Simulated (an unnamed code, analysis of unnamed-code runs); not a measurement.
# V_Br (0) in a 54-atom cell of LiBr (Fm-3m)

How does the lattice of LiBr (Fm-3m) respond to V_Br at charge 0, and which states lie at the filling edge? The model is a cell of 54 host atoms with 1 Br taken out.

Main program and level: unnamed code; plane-wave PAW DFT, PBE; relaxation and single points of a defect supercell.

## 1. The structure

The cell holds 53 atoms: 27 Li and 26 Br. Its edges and angles: a = 11.686 Å, b = 11.686 Å, c = 11.686 Å, α = 60.0°, β = 60.0°, γ = 60.0°. It derives from LiBr (space group Fm-3m). Nearest the centre at fractional (0.500, 0.500, 0.500): Li46 at 2.75 Å, Li50 at 2.75 Å, Li34 at 2.75 Å, Li28 at 2.75 Å, Li44 at 2.75 Å, Li32 at 2.75 Å, Br26 at 3.90 Å, Br24 at 3.90 Å.

The host's dielectric constants go in as inputs: 3.56 for the electrons alone, 12.63 with the ions, from a response run on this crystal (DFPT, PBEsol) at that run's own cell.

The cell's shortest repeat is 11.7 Å.

The total moment is held at 1 μB.

## 2. Relaxing the atoms, PBE

Random displacements of about 0.05 Å break the site symmetry at the start, so that the relaxation can reach a distorted minimum if there is one. Forces are taken at the zone centre alone. The electron count is odd, so at least one spin is unpaired; this run locks the moment at 1 μB.

Contents of q0_M1.relax_smeared/input.yaml:

```yaml
crystal:
  lattice:
    - [0.0, 8.26332067, 8.26332067]
    - [8.26332067, 0.0, 8.26332067]
    - [8.26332067, 8.26332067, 0.0]
  atoms:
    - { symbol: Li, position: [0.0, 0.0, 0.0] }
    - { symbol: Br, position: [0.16666667, 0.16666667, 0.16666667] }
    - { symbol: Li, position: [0.0, 0.0, 0.33333333] }
    - { symbol: Br, position: [0.16666667, 0.16666667, 0.5] }
    - { symbol: Li, position: [0.0, 0.0, 0.66666667] }
    - { symbol: Br, position: [0.16666667, 0.16666667, 0.83333333] }
    - { symbol: Li, position: [0.0, 0.33333333, 0.0] }
    - { symbol: Br, position: [0.16666667, 0.5, 0.16666667] }
    - { symbol: Li, position: [0.0, 0.33333333, 0.33333333] }
    - { symbol: Br, position: [0.16666667, 0.5, 0.5] }
    - { symbol: Li, position: [0.0, 0.33333333, 0.66666667] }
    - { symbol: Br, position: [0.16666667, 0.5, 0.83333333] }
    - { symbol: Li, position: [0.0, 0.66666667, 0.0] }
    - { symbol: Br, position: [0.16666667, 0.83333333, 0.16666667] }
    - { symbol: Li, position: [0.0, 0.66666667, 0.33333333] }
    - { symbol: Br, position: [0.16666667, 0.83333333, 0.5] }
    - { symbol: Li, position: [0.0, 0.66666667, 0.66666667] }
    - { symbol: Br, position: [0.16666667, 0.83333333, 0.83333333] }
    - { symbol: Li, position: [0.33333333, 0.0, 0.0] }
    - { symbol: Br, position: [0.5, 0.16666667, 0.16666667] }
    - { symbol: Li, position: [0.33333333, 0.0, 0.33333333] }
    - { symbol: Br, position: [0.5, 0.16666667, 0.5] }
    - { symbol: Li, position: [0.33333333, 0.0, 0.66666667] }
    - { symbol: Br, position: [0.5, 0.16666667, 0.83333333] }
    - { symbol: Li, position: [0.33333333, 0.33333333, 0.0] }
    - { symbol: Br, position: [0.5, 0.5, 0.16666667] }
    - { symbol: Li, position: [0.33333333, 0.33333333, 0.33333333] }
    - { symbol: Li, position: [0.33333333, 0.33333333, 0.66666667] }
    - { symbol: Br, position: [0.5, 0.5, 0.83333333] }
    - { symbol: Li, position: [0.33333333, 0.66666667, 0.0] }
    - { symbol: Br, position: [0.5, 0.83333333, 0.16666667] }
    - { symbol: Li, position: [0.33333333, 0.66666667, 0.33333333] }
    - { symbol: Br, position: [0.5, 0.83333333, 0.5] }
    - { symbol: Li, position: [0.33333333, 0.66666667, 0.66666667] }
    - { symbol: Br, position: [0.5, 0.83333333, 0.83333333] }
    - { symbol: Li, position: [0.66666667, 0.0, 0.0] }
    - { symbol: Br, position: [0.83333333, 0.16666667, 0.16666667] }
    - { symbol: Li, position: [0.66666667, 0.0, 0.33333333] }
    - { symbol: Br, position: [0.83333333, 0.16666667, 0.5] }
    - { symbol: Li, position: [0.66666667, 0.0, 0.66666667] }
    - { symbol: Br, position: [0.83333333, 0.16666667, 0.83333333] }
    - { symbol: Li, position: [0.66666667, 0.33333333, 0.0] }
    - { symbol: Br, position: [0.83333333, 0.5, 0.16666667] }
    - { symbol: Li, position: [0.66666667, 0.33333333, 0.33333333] }
    - { symbol: Br, position: [0.83333333, 0.5, 0.5] }
    - { symbol: Li, position: [0.66666667, 0.33333333, 0.66666667] }
    - { symbol: Br, position: [0.83333333, 0.5, 0.83333333] }
    - { symbol: Li, position: [0.66666667, 0.66666667, 0.0] }
    - { symbol: Br, position: [0.83333333, 0.83333333, 0.16666667] }
    - { symbol: Li, position: [0.66666667, 0.66666667, 0.33333333] }
    - { symbol: Br, position: [0.83333333, 0.83333333, 0.5] }
    - { symbol: Li, position: [0.66666667, 0.66666667, 0.66666667] }
    - { symbol: Br, position: [0.83333333, 0.83333333, 0.83333333] }
  host:
    repeats: [3, 3, 3]
    atoms:
      - { symbol: Li, position: [0.0, 0.0, 0.0] }
      - { symbol: Br, position: [0.5, 0.5, 0.5] }
basis:
  ecutwfc: 420
  xc_grid: 2
hamiltonian:
  xc: pbe
kpoints:
  mp_grid: { grid: [1, 1, 1] }
magnetization:
  spin_polarized: true
  initial_magnetization: 1
  spin_locking: { lock_magnetization: hard }
scf:
  occupations: { method: fermi_dirac, width: 0.01 }
  max_iter: 100
output:
  forces: true
  charged_corrections:
    epsilon: 3.56
    static_epsilon: 12.63
    defect_position: [0.5, 0.5, 0.5]
relax:
  f_tol: 0.01
  max_steps: 80
  random_displacement: { amplitude: 0.05, seed: 4675 }
checkpoint:
  write: "../q0_M1.relax_smeared.run"
  compress: false
  write_wavefunctions: true
  write_every: 100000
```

On the command line:

```bash
$ dft run input.yaml --threads 4 --pin off --max-ram 7536MiB --backend cpu --events-out ev --progress --plain --runs-dir out
```

Numbers of over 12 decimals in the logs are rounded to 6 here.

Log:

```text
[... repeated set-up lines and file paths are left out, and long positions are rounded to six places ...]
Engine: dft, x86_64-unknown-linux-gnu
Pseudopotentials: kind: paw
Pseudopotential: Li, paw, valence charge 3, recommended cutoff 420 eV (normal), Li.paw
Pseudopotential: Br, paw, valence charge 7, recommended cutoff 420 eV (normal), Br.paw
Functional definition: PBE
  parameter kappa = 0.804
  parameter beta = 0.066725
  exchange = pbe_x(kappa = kappa, mu = beta*pi^2/3)
  correlation = pbe_c(beta = beta)
Crystal: 53 atoms, lattice volume = 1128.480 Å³
Basis set: ecut = 420 eV, 22123 PW (Γ), exchange–correlation on 160×160×160 points (8 copies of the dense FFT grid, shifted against one another)
Bands: 185, of which v1, the nominal top of the filled ones, is band 132 counted from 1 (131 counted from 0)
Symmetry: 1 space group operations
k-points: 1
Non-local potential: Li, projectors of the file, l = 0: 3, l = 1: 2, l = 2: 1
Non-local potential: Br, projectors of the file, l = 0: 2, l = 1: 2, l = 2: 2
PAW form: soft (Blöchl's): semilocal exchange-correlation on the pseudo side does not see the compensation charge
PAW one-centre angular grid: Li, 110 points (default); XC on 64 Gauss nodes
PAW one-centre angular grid: Br, 110 points (default); XC on 64 Gauss nodes
Initial density: superposition of atomic densities (chi_scale 0.1, normalization cell, long waves kept (reshape's long-wave potential 0.15 eV rms))
Starting moments: Σ|m| = 1 μB on 53 of 53 sites
Initial wavefunctions: pseudopotential atomic-orbital guess
Functional: x = pbe(κ = 0.804, μ = 0.219515), c = pbe(β = 0.066725)
iter 1 solved again at ethr=1.78e-3 eV; its pass at ethr=3.10e-3 eV (dr2=4.67e0 eV) is discarded
SCF iter   1: F=—  HF=-77967.742995 eV  |F-HF|=—  |Δ(HF+E_count)|=         —  Δρ=1.24e-2 (↑1.02e-2 ↓1.24e-2)  dr2=4.70e0  dr2_m=4.01e-2  M=1.000 μB ∫|m|=1.006 μB  β_m=0.30  ethr=1.78e-3  ⟨swp⟩=13.0  Hψ=3989  notcnv=0  defer=4
preconditioner: auto → Resta (q_TF=auto, 2.140 Å⁻¹)  ε∞=3.8  [insulator: Δε(μ)=1.732 eV  Ē_g=8.314 eV  σ=0.010 eV  W_gap=1.00  n_scr=168 (ndim 8)  ℏωp=13.9 eV  f_vac=0.000  D(μ)=0.00/eV (n_scr^D=0)  ε∞_Penn≈3.8]
spin=Collinear: Resta preconditioning applied to the charge; magnetization (m = ρ↑ − ρ↓) channel mixes plain (no charge-response kernel on spin).
SCF iter   2: F=—  HF=-77967.438421 eV  |F-HF|=—  |Δ(HF+E_count)|=   3.05e-1  Δρ=9.10e-3 (↑7.53e-3 ↓9.10e-3)  dr2=2.61e0  dr2_m=2.16e-2  M=1.000 μB ∫|m|=1.011 μB  β_m=0.65  ethr=1.78e-3  ⟨swp⟩=2.0  Hψ=436  notcnv=0  defer=68
SCF iter   3: F=—  HF=-77967.107351 eV  |F-HF|=—  |Δ(HF+E_count)|=   3.31e-1  Δρ=8.98e-4 (↑8.85e-4 ↓8.98e-4)  dr2=5.26e-2  dr2_m=6.71e-5  M=1.000 μB ∫|m|=1.041 μB  β_m=0.82  ethr=9.94e-4  ⟨swp⟩=2.5  Hψ=463  notcnv=0  defer=81
SCF iter   4: F=—  HF=-77967.143760 eV  |F-HF|=—  |Δ(HF+E_count)|=   3.64e-2  Δρ=1.81e-4 (↑1.68e-4 ↓1.81e-4)  dr2=1.80e-3  dr2_m=5.62e-6  M=1.000 μB ∫|m|=1.038 μB  β_m=0.91  ethr=2.00e-5  ⟨swp⟩=4.0  Hψ=541  notcnv=0  defer=90
SCF iter   5: F=—  HF=-77967.147366 eV  |F-HF|=—  |Δ(HF+E_count)|=   3.61e-3  Δρ=4.37e-5 (↑4.16e-5 ↓4.37e-5)  dr2=1.23e-4  dr2_m=2.90e-7  M=1.000 μB ∫|m|=1.039 μB  β_m=0.96  ethr=6.83e-7  ⟨swp⟩=2.5  Hψ=633  notcnv=0  defer=90
SCF iter   6: F=—  HF=-77967.147322 eV  |F-HF|=—  |Δ(HF+E_count)|=   4.41e-5  Δρ=8.40e-6 (↑8.40e-6 ↓7.91e-6)  dr2=5.04e-6  dr2_m=2.42e-8  M=1.000 μB ∫|m|=1.039 μB  β_m=0.98  ethr=4.67e-8  ⟨swp⟩=3.0  Hψ=582  notcnv=0  defer=90
SCF iter   7: F=-77967.147322 eV  HF=-77967.147323 eV  |F-HF|=2.83e-7  |Δ(HF+E_count)|=   1.76e-7  Δρ=2.24e-6 (↑2.24e-6 ↓2.16e-6)  dr2=4.62e-7  dr2_m=6.07e-10  M=1.000 μB ∫|m|=1.039 μB  ethr=9.51e-10  ⟨swp⟩=4.0  Hψ=1021  notcnv=0
SCF 1 converged in 7 iterations: F = -77967.147322 eV  dr2 = 4.62e-7
  greatest PAW one-centre occupation: 1.000 electrons in one spin orbital (limit 2), on the Li atom at site 43 (counted from 0), in its partial waves of l = 0
relax step   1: F+E_penalty+E_count = -77967.14732229 eV  Δ(F+E_penalty+E_count) = +0.000e0 eV  max|allowed force component| = 1.943e-1 eV/Å  Δτ_max = 0.0000 Å  (7 SCF iters, dr2 threshold 2.50e-6 eV, accepted)
[... the SCF cycles and remarks between the steps are left out from here to the last step ...]
relax step   2: F+E_penalty+E_count = -77967.00617160 eV  Δ(F+E_penalty+E_count) = +1.412e-1 eV  max|allowed force component| = 3.190e-1 eV/Å  Δτ_max = 0.1914 Å  (6 SCF iters, dr2 threshold 2.36e-6 eV, rejected (line search))
SCF iter   1: F=—  HF=-77967.233318 eV  |F-HF|=—  |Δ(HF+E_count)|=         —  Δρ=2.00e-3 (↑1.65e-3 ↓2.00e-3)  dr2=1.00e-1  dr2_m=4.96e-4  M=1.000 μB ∫|m|=1.051 μB  β_m=0.30  ethr=2.88e-4  ⟨swp⟩=9.0  Hψ=1042  notcnv=0  defer=90
SCF iter   2: F=—  HF=-77967.239271 eV  |F-HF|=—  |Δ(HF+E_count)|=   5.95e-3  Δρ=1.44e-3 (↑1.19e-3 ↓1.44e-3)  dr2=5.03e-2  dr2_m=2.73e-4  M=1.000 μB ∫|m|=1.047 μB  β_m=0.65  ethr=3.81e-5  ⟨swp⟩=2.0  Hψ=560  notcnv=0  defer=90
SCF iter   3: F=—  HF=-77967.250973 eV  |F-HF|=—  |Δ(HF+E_count)|=   1.17e-2  Δρ=1.24e-4 (↑1.12e-4 ↓1.24e-4)  dr2=7.29e-4  dr2_m=1.81e-6  M=1.000 μB ∫|m|=1.041 μB  β_m=0.82  ethr=1.91e-5  ⟨swp⟩=2.5  Hψ=456  notcnv=0  defer=90
SCF iter   4: F=—  HF=-77967.250995 eV  |F-HF|=—  |Δ(HF+E_count)|=   2.14e-5  Δρ=2.97e-5 (↑2.97e-5 ↓2.95e-5)  dr2=4.92e-5  dr2_m=9.41e-8  M=1.000 μB ∫|m|=1.041 μB  β_m=0.80  ethr=2.77e-7  ⟨swp⟩=2.5  Hψ=490  notcnv=0  defer=90
SCF iter   5: F=—  HF=-77967.251843 eV  |F-HF|=—  |Δ(HF+E_count)|=   8.48e-4  Δρ=1.09e-5 (↑1.00e-5 ↓1.09e-5)  dr2=4.81e-6  dr2_m=2.22e-8  M=1.000 μB ∫|m|=1.041 μB  β_m=0.90  ethr=1.87e-8  ⟨swp⟩=2.0  Hψ=438  notcnv=0  defer=90
SCF iter   6: F=—  HF=-77967.251844 eV  |F-HF|=—  |Δ(HF+E_count)|=   1.75e-6  Δρ=1.57e-6 (↑1.52e-6 ↓1.57e-6)  dr2=2.17e-7  dr2_m=2.62e-10  M=1.000 μB ∫|m|=1.041 μB  β_m=0.94  ethr=1.83e-9  ⟨swp⟩=2.0  Hψ=502  notcnv=0  defer=90
SCF iter   7: F=-77967.251844 eV  HF=-77967.251844 eV  |F-HF|=1.56e-9  |Δ(HF+E_count)|=   1.60e-8  Δρ=4.15e-7 (↑3.77e-7 ↓4.15e-7)  dr2=1.02e-8  dr2_m=1.20e-10  M=1.000 μB ∫|m|=1.041 μB  ethr=3.80e-11  ⟨swp⟩=4.0  Hψ=1007  notcnv=0
SCF 3 converged in 7 iterations: F = -77967.251844 eV  dr2 = 1.02e-8
relax step   3: F+E_penalty+E_count = -77967.25184442 eV  Δ(F+E_penalty+E_count) = -1.045e-1 eV  max|allowed force component| = 5.457e-3 eV/Å  Δτ_max = 0.0630 Å  (7 SCF iters, accepted)
NSCF: frozen V_eff on 1 k-points
the band table was solved once a step of the walk had ended and its energy, with any forces and stress, was formed, with the checks that follow a solve (2113 applications of the Hamiltonian). They found nothing against the state; [...]
SCF converged after 7 iterations
Stability checked in part: among states of this total moment the steps that led to this state did not find it unstable. No probe was made; neither looks for a lower state of another moment (fixed_total_moment; see scf.lower_state_search)
Magnetization: 1.0000 μB (132.0000 up, 131.0000 down)
Absolute magnetization: 1.0430 μB (∫|ρ↑−ρ↓|, with the PAW one-centre terms)
Spin contamination: 0.0010 ħ² per cell (⟨S²⟩ above its minimum at these occupations)
Per-site moments (μB) at R_I (Å): [(6.5678297353990465e-6, 1.133384), (0.0003279, 1.135660), (0.0026009, 1.135701), [... 50 left out ...]
Free energy (F): -77967.251844 eV
Harris-Foulkes:  -77967.251844 eV  (|F-HF|=1.56e-9)
Internal energy: -77967.251844 eV  (E = F + TS)
E sigma→0 (E₀):  -77967.251844 eV
Fermi energy:    5.596688 (↑ 6.042097, ↓ 3.901753) eV
--- Per-component energies (eV) ---
  E_band       = -2796.938706
  E_kinetic    = 4074.129103
  E_local      = -8633.579465  (includes V_loc(G=0)·N_el)
  E_nonlocal   = 931.819833
  E_hartree    = 2283.702532
  E_xc         = -7186.916478
  E_vxc        = -3091.707828  (∫ρ·V_xc dr)
  E_paw        = -58978.583686  (= ΣΔE_a)
  E_vpaw       = -645.005600  (= ΣTr[D̂ρ^β])
  E_aug_tail   = 0.000014  (compensation charges beyond the density's cutoff)
  E_ewald      = -10457.823697
  E_smearing   = -0.000000  (= −TS)
  E_closure    = 0.000000  (closes the sum)
  Σ components = -77967.251844   (vs F -77967.251844, Δ=0.00e0)
--- Forces (eV/Å), atoms counted from 1 ---
  atom   1  Li     0.00255224     0.00195698     0.00153801
  atom   2  Br     0.00010464     0.00273863    -0.00419862
  [... 9 atoms left out ...]
  atom  12  Br     0.00306047    -0.00022012     0.00164062
  [... 3 atoms left out ...]
  atom  16  Br    -0.00045907     0.00124207     0.00252726
  [... 11 atoms left out ...]
  atom  28  Li    -0.00139260     0.00090662     0.00299328
  atom  29  Br    -0.00226120     0.00125615    -0.00103080
  [... 1 atom left out ...]
  atom  31  Br    -0.00339939    -0.00018701    -0.00322831
  atom  32  Li     0.00255653    -0.00369520    -0.00144905
  [... 1 atom left out ...]
  atom  34  Li     0.00173207     0.00173551    -0.00245615
  [... 9 atoms left out ...]
  atom  44  Li     0.00327970    -0.00144785     0.00013372
  [... 1 atom left out ...]
  atom  46  Li     0.00299407    -0.00076552    -0.00049139
  [... 3 atoms left out ...]
  atom  50  Li     0.00171899     0.00141960    -0.00147565
  [... 3 atoms left out ...]
  max |Σ_I F_I| component: 5.60e-6 eV/Å
--- Band table (eV) ---
  k-point 0 ↑: bands = ["-42.6615", "-42.6613", "-42.6609", "-42.6606", [... 177 left out ...] "10.4602", "10.5936", "10.5971", "11.0803"]
  k-point 0 ↓: bands = ["-42.6607", "-42.6592", "-42.6590", "-42.6585", [... 177 left out ...] "10.6046", "10.6432", "10.6472", "11.0869"]
--- Relaxed structure (3 steps of the walk, 2 accepted, 0 SCFs on fresh bases) ---
  F+E_penalty+E_count = -77967.25184442 eV   max|allowed force component| = 5.457e-3 eV/Å
  atoms:
    - { symbol: Li, position: [-0.000350, -5.088509419678359e-5, -0.000535] }
    - { symbol: Br, position: [0.166344, 0.167335, 0.166131] }
    [... 9 atoms left out ...]
    - { symbol: Br, position: [0.168343, 0.500386, 0.830906] }
    [... 3 atoms left out ...]
    - { symbol: Br, position: [0.168270, 0.831789, 0.499628] }
    [... 11 atoms left out ...]
    - { symbol: Li, position: [0.331575, 0.333002, 0.667321] }
    - { symbol: Br, position: [0.499478, 0.500526, 0.830878] }
    [... 1 atom left out ...]
    - { symbol: Br, position: [0.499657, 0.832043, 0.168148] }
    - { symbol: Li, position: [0.333368, 0.666925, 0.332876] }
    [... 1 atom left out ...]
    - { symbol: Li, position: [0.332831, 0.667260, 0.666237] }
    [... 9 atoms left out ...]
    - { symbol: Li, position: [0.667546, 0.332195, 0.332519] }
    [... 1 atom left out ...]
    - { symbol: Li, position: [0.666948, 0.333141, 0.666386] }
    [... 3 atoms left out ...]
    - { symbol: Li, position: [0.666913, 0.667777, 0.331695] }
    [... 3 atoms left out ...]
```

It took 15 s on 4 threads of AMD EPYC 9R45, shared host; peak memory 1.7 GiB; 37 s of CPU time.

The steps of the relaxation:

```
step  energy less that of the first step (eV)  largest force component (eV/Å)
   1                                   0.0000                          0.1943
   2                                   0.1412                          0.3190
   3                                  -0.1045                          0.0055
```

Relaxation step 2 was tried and not accepted.

The atoms that moved most (Å, from the sites as typed, ahead of the random displacement, the mean shift of all atoms taken out):

```
atom      dx      dy      dz  length
Br26   0.019   0.023   0.000   0.030
Br24  -0.001  -0.021   0.019   0.028
Br10   0.004   0.019   0.019   0.027
Br45   0.000  -0.022  -0.015   0.027
Br12  -0.017   0.000   0.018   0.025
Br39   0.018  -0.017   0.004   0.025
Br29  -0.016  -0.019   0.001   0.024
Br33  -0.017  -0.004  -0.015   0.023
```

The largest force component ends at 0.0055 eV/Å, within the tolerance of 0.01 eV/Å. The energy fell by 0.10 eV, counted from the randomly displaced start.

The atoms nearest to the centre after the run:

```
atom  distance (Å)
Li46         2.754
Li34         2.756
Li32         2.758
Li50         2.766
Li44         2.771
Li28         2.772
Br24         3.864
Br45         3.864
Br29         3.867
Br39         3.867
Br26         3.870
Br12         3.871
Br33         3.872
Br10         3.873
Br22         3.875
Br43         3.875
```

(Part 1 of 2 ends here.)

[Logs are printed without paths, hosts, clocks, repeated set-up lines and the standing remarks that a program may print on its own settings, such as how far it seeks lower states.]

[Hosts, paths, dates, database ids (printed as entryN), source tags and the programs' standing remarks are cut or masked in the printed files.]

[A defect's name tells the site on which it was built; relaxed atoms can leave that site.]

[For some hosts the program warned that the k-mesh of the response run may be too coarse for force constants and the static dielectric constant; such warnings are not shown here.]
